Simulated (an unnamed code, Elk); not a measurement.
## Accuracy in the optics of TiSeS (model structure)

Aim: to see which settings the spectrum of TiSeS (model structure) depends on. The cell was made here by substitution or stacking, whether or not such a phase is known. The cell is first relaxed with the unnamed code.

Method: DFT, PBE, all-electron APW+lo, Dirac cores, scalar-relativistic bands, independent-particle optical response without local fields, in Elk 11.2.3 (patched build).

## Step 1: The structure

The cell holds 3 atoms: 1 Se, 1 Ti and 1 S. Its edges and angles: a = 3.551 Å, b = 3.551 Å, c = 29.611 Å, α = 90.0°, β = 90.0°, γ = 120.0°. The S of the upper face replaced by Se in a single layer of TiS2. Vacuum lies along c. The height across the vacuum is the one that the program set for its solve, not the one typed.

## Step 2: Relaxation

The structure was built or cut out here, so it is relaxed before any spectrum is computed.

This step: DFT, PBE, plane-wave PAW, default files, scalar-relativistic, relaxation (unnamed code).

The input, input.yaml:

```yaml
crystal:
  lattice:
    - [3.5507349665, 2.9e-09, 0.0]
    - [-1.7753674857, 3.0750266816, 0.0]
    - [0.0, 0.0, 18.80316428]
  atoms:
    - { symbol: Se, position: [0.6666666667, 0.3333333333, 0.57725939] }
    - { symbol: Ti, position: [0.0, 0.0, 0.50009571] }
    - { symbol: S, position: [0.3333333333, 0.6666666667, 0.42274061] }
  periodic: [true, true, false]
kpoints:
  mp_grid: { grid: [7, 7, 1] }
scf:
  occupations: { method: fermi_dirac, width: 0.05 }
hamiltonian:
  xc: pbe
output:
  forces: true
  stress: true
relax:
  f_tol: 0.02
  max_steps: 50
  cell: {}
```

Command:

```
dft run input.yaml --threads 4 --pin off --max-ram 8192MiB --backend cpu --events-out ev --progress --plain --runs-dir out
```

Numbers of over 12 decimals in the logs are rounded to 6 here.

Log:

```text
[...]
F+E_penalty+E_count = -8874.46533705 eV   max|allowed force component| = 4.713e-3 eV/Å   (the final SCF, on the basis selected at the relaxed cell)
  cell:  # Å, volume = 308.5912 Å³
    - [3.468972, 2.7985469279995565e-9, 0]
    - [-1.734486, 3.004218, 0]
    - [0, 0, 29.610884]
  atoms:
    - { symbol: Se, position: [0.666667, 0.333333, 0.369369] }
    - { symbol: Ti, position: [2.0300208729587026e-18, 0, 0.314276] }
    - { symbol: S, position: [0.333333, 0.666667, 0.268928] }
[key lines of the parts left out:]
SCF converged after 7 iterations
Free energy (F): -8874.465337 eV
Fermi energy:    -5.441641 eV
P = ½ c Tr σ = -0.0026 N/m
```

Run time: 8.6 s. Hardware: 4 threads of Arm Neoverse V1, shared host; peak memory 0.56 GiB; 31 s of CPU time.

With the open boundary the program solves in a cell lengthened to 29.6 Å along the normal; volumes below are of that cell.

The steps of the relaxation:

| step | energy less that of the first step (eV) | largest force component (eV/Å) | volume (Å³) |
| --- | --- | --- | --- |
| 1 | 0.0000 | 1.7816 | 323.31 |
| 2 | -0.1607 | 0.3001 | 312.36 |
| 3 | -0.1638 | 0.2812 | 308.89 |
| 4 | -0.1681 | 0.0238 | 308.78 |
| 5 | -0.1682 | 0.0046 | 308.59 |
| 6* | -0.1680 | 0.0047 | 308.59 |

Relaxation steps marked * repeat the geometry before them on a plane-wave basis chosen anew for their cell, so energy and pressure can jump there.

The run keeps the 6 symmetry operations that it works with, so distortions that break them were not tested.

| cell as run | before | after | change |
| --- | --- | --- | --- |
| a (Å) | 3.551 | 3.469 | -2.3 % |
| b (Å) | 3.551 | 3.469 | -2.3 % |

The atoms that moved most (Å, along periodic axes as changes of fractional coordinates times the final cell, across vacuum about the mean position):

| atom | dx | dy | dz | length |
| --- | --- | --- | --- | --- |
| Ti2 | 0.000 | 0.000 | -0.097 | 0.097 |
| Se1 | 0.000 | 0.000 | 0.083 | 0.083 |
| S3 | 0.000 | 0.000 | 0.014 | 0.014 |

The relaxed structure:

```xyz
3
Lattice="3.4690 0.0000 0.0000 -1.7345 3.0042 0.0000 0.0000 0.0000 29.6109" Properties=species:S:1:pos:R:3
Se    1.7345    1.0014   10.9374
Ti    0.0000    0.0000    9.3060
S     0.0000    2.0028    7.9632
```

The relaxation ends with a largest force component of 0.0047 eV/Å.

## Step 3: Ground state

First the ground state: is it a metal or has it a gap?

This step: DFT, PBE, all-electron APW+lo, Dirac cores, scalar-relativistic bands, ground state (Elk 11.2.3 (patched build)).

The cell differs from the one that the last finished run ended in (c 29.611 → 18.803 Å).

The input, elk.in:

```
tasks
  0
  120

xctype
  20

nempty
  30

lorbcnd
  .true.

rgkmax
  7.0

swidth
  0.0018375

maxscl
  100

epsengy
  1e-05

sppath
  './'

avec
  6.555407007397 0.000000005319 0.000000000000
  -3.277703508304 5.677148997893 0.000000000000
  0.000000000000 0.000000000000 35.532830765546

atoms
  3
  'Se.in'
  1
  0.666666666667 0.333333333333 0.579086753200   0.000 0.000 0.000
  'Ti.in'
  1
  0.000000000000 1.000000000000 0.492326799700   0.000 0.000 0.000
  'S.in'
  1
  0.333333333333 0.666666666667 0.420913246800   0.000 0.000 0.000

ngridk
  19 19 1
```

Command:

```
OMP_NUM_THREADS=4 elk
```

Log:

```text
┌─────────────────────────┐
│ Elk code version 11.2.3 │
└─────────────────────────┘

All units are atomic (Hartree, Bohr, etc.)

┌─────────────────────────────────────────────────┐
│ Ground-state run starting from atomic densities │
└─────────────────────────────────────────────────┘

Lattice vectors :
   6.555407007      0.5319000000E-08   0.000000000
  -3.277703508       5.677148998       0.000000000
   0.000000000       0.000000000       35.53283077

Reciprocal lattice vectors :
  0.9584737145      0.5533750581      -0.000000000
[...]
valence                     :    34.00000000
 interstitial                :    4.853274530
 muffin-tins (core leakage)
  species : 1 (Se)
[...]
species : 2 (Ti)
   atom 1                    :    20.21074887     ( -0.2188356003E-06)
  species : 3 (S)
   atom 1                    :    14.43036063     (  0.9497362085E-04)
 total in muffin-tins        :    67.14672547
 total calculated charge     :    71.99876887
 total charge                :    72.00000000
 error                       :   0.1231133868E-02

┌──────────────────────────────┐
│ Self-consistent loop stopped │
└──────────────────────────────┘

Wrote STATE.OUT
[key lines of the parts left out:]
total energy                :     -3683.3790112612
```

This step gave:

* total energy: -3683 Ha
* Fermi energy: -2.051 eV
* DOS at the Fermi level: 0.7535 states/eV/cell

There are states at the Fermi level within the smearing, so the occupations stay smeared and the carriers get a Drude term.

## Step 4: Independent particles

With the density converged, the vertical transitions are summed over the zone.

This step: DFT, PBE, all-electron APW+lo, Dirac cores, scalar-relativistic bands, independent-particle optical response without local fields (Elk 11.2.3 (patched build)).

Edit elk.in of step 3 so:

```diff
@@ -1,4 +1,10 @@
 tasks
-  0
-  120
+  121
+
+optcomp
+  1 1
+  3 3
+
+intraband
+  .true.
 
@@ -17,9 +23,7 @@
 swidth
-  0.0018375
+  0.0036749
 
-maxscl
-  100
-
-epsengy
-  1e-05
+wplot
+  400 100 0
+  0.0 0.55124
```

Command:

```
OMP_NUM_THREADS=4 elk
```

Log:

```text
┌─────────────────────────────────┐
│ Elk code version 11.2.3 started │
└─────────────────────────────────┘

Info(readinput): the functional depends on the density's gradient
 muffin-tin radial points multiplied by    2.00000
 (not where nrmtscf is given)

┌────────────────────┐
│ Current task : 121 │
└────────────────────┘
Info(checkmt): changed muffin-tin radius of species 2 (Ti) from   2.4000 to   2.3513
Info(checkmt): changed muffin-tin radius of species 3 (S) from   2.2000 to   2.1554

Info(findsymcrys): atomic basis shift (lattice) :
  0.3333333333      0.6666666667      0.4209132468
See GEOMETRY.OUT for new atomic positions

Info(dielectric):
 dielectric tensor written to EPSILON_ij.OUT
 optical conductivity written to SIGMA_ij.OUT
 plasma frequency written to PLASMA_ij.OUT
 for components
  i = 1, j = 1
  i = 3, j = 3

┌──────────────────┐
│ Elk code stopped │
└──────────────────┘
```

This step gave:

| Quantity | Value |
| --- | --- |
| strongest absorbance peak | 10.09 eV |
| peak absorbance | 14.61 % |

The absorbance of the free sheet, E ∥ x has structure finer than the step of the table below, so its rows give means over 0.5 eV, whole bins alone (the curve runs from 0.3 to 15.0 eV). Peaks (eV: height): 1.20: 13.1, 3.94: 13.9, 5.51: 9.38, 10.09: 14.6.

The absorbance of the free sheet, E ∥ x by photon energy; means over each step:

| photon energy (eV) | absorbance of the free sheet, E ∥ x (%) |
| --- | --- |
| 1.0 | 7.73 |
| 1.5 | 9.24 |
| 2.0 | 4.42 |
| 2.5 | 5.81 |
| 3.0 | 6.50 |
| 3.5 | 8.82 |
| 4.0 | 12.8 |
| 4.5 | 12.5 |
| 5.0 | 9.75 |
| 5.5 | 8.32 |
| 6.0 | 6.01 |
| 6.5 | 4.42 |
| 7.0 | 3.92 |
| 7.5 | 6.34 |
| 8.0 | 6.69 |
| 8.5 | 8.17 |
| 9.0 | 10.7 |
| 9.5 | 10.8 |
| 10.0 | 13.0 |
| 10.5 | 12.6 |
| 11.0 | 10.6 |
| 11.5 | 9.54 |
| 12.0 | 9.29 |
| 12.5 | 9.08 |
| 13.0 | 7.29 |
| 13.5 | 7.72 |
| 14.0 | 6.61 |
| 14.5 | 5.13 |

## Step 5: Loss at finite momentum

The inverse dielectric function at finite momentum is what electrons and inelastic X-rays measure.

This step: DFT, PBE, all-electron APW+lo, Dirac cores, scalar-relativistic bands, RPA, finite momentum transfer (Elk 11.2.3 (patched build)).

Edit elk.in of step 4 so:

```diff
@@ -1,10 +1,12 @@
 tasks
-  121
+  320
 
-optcomp
-  1 1
-  3 3
+fxctype
+  1
 
-intraband
-  .true.
+gmaxrf
+  2.2
+
+vecql
+  0.263157894737 0.000000000000 0.000000000000
 
@@ -27,3 +29,3 @@
   400 100 0
-  0.0 0.55124
+  0.0 1.10248
```

Command:

```
OMP_NUM_THREADS=4 elk
```

Log:

```text
┌─────────────────────────────────┐
│ Elk code version 11.2.3 started │
└─────────────────────────────────┘

Info(readinput): the functional depends on the density's gradient
 muffin-tin radial points multiplied by    2.00000
 (not where nrmtscf is given)

┌────────────────────┐
│ Current task : 320 │
└────────────────────┘
Info(checkmt): changed muffin-tin radius of species 2 (Ti) from   2.4000 to   2.3513
Info(checkmt): changed muffin-tin radius of species 3 (S) from   2.2000 to   2.1554

Info(findsymcrys): atomic basis shift (lattice) :
  0.3333333333      0.6666666667      0.4209132468
See GEOMETRY.OUT for new atomic positions
```

The run was cut off at its time limit.

## Step 6: Summary of results

| Item | Value |
| --- | --- |
| strongest absorbance peak | 10.1 eV |
| peak absorbance | 14.6 % |

What this shows: In the base run the highest peak of the absorbance, the carriers’ rise at the lowest energies apart, is 14.6 % of normally incident light, at 10.09 eV (E ∥ x, up to 15 eV). The carriers' damping of 0.1 eV is typed, not computed; it shapes the response at the lowest energies. The run has no spin polarisation; magnetic order or correlation, untested here, could change the spectrum. The sum runs over mesh points, so small or evenly spaced maxima can still be ripples of the mesh. In the base run the cell is 18.8 Å high, and the in-plane polarisability is (ε − 1) times that height over 4π; a run in another cell uses its own height. Besides steps told in other documents, this task had 1 step that ran out of time; those not told in a step above aren't shown.

[Machine, clock and banner lines and Python warnings are left out of the logs.]

[Logs are printed without paths, hosts, clocks, repeated set-up lines and the standing remarks that a program may print on its own settings, such as how far it seeks lower states.]

[Hosts, paths, dates, database ids (printed as entryN), source tags and the programs' standing remarks are cut or masked in the printed files.]
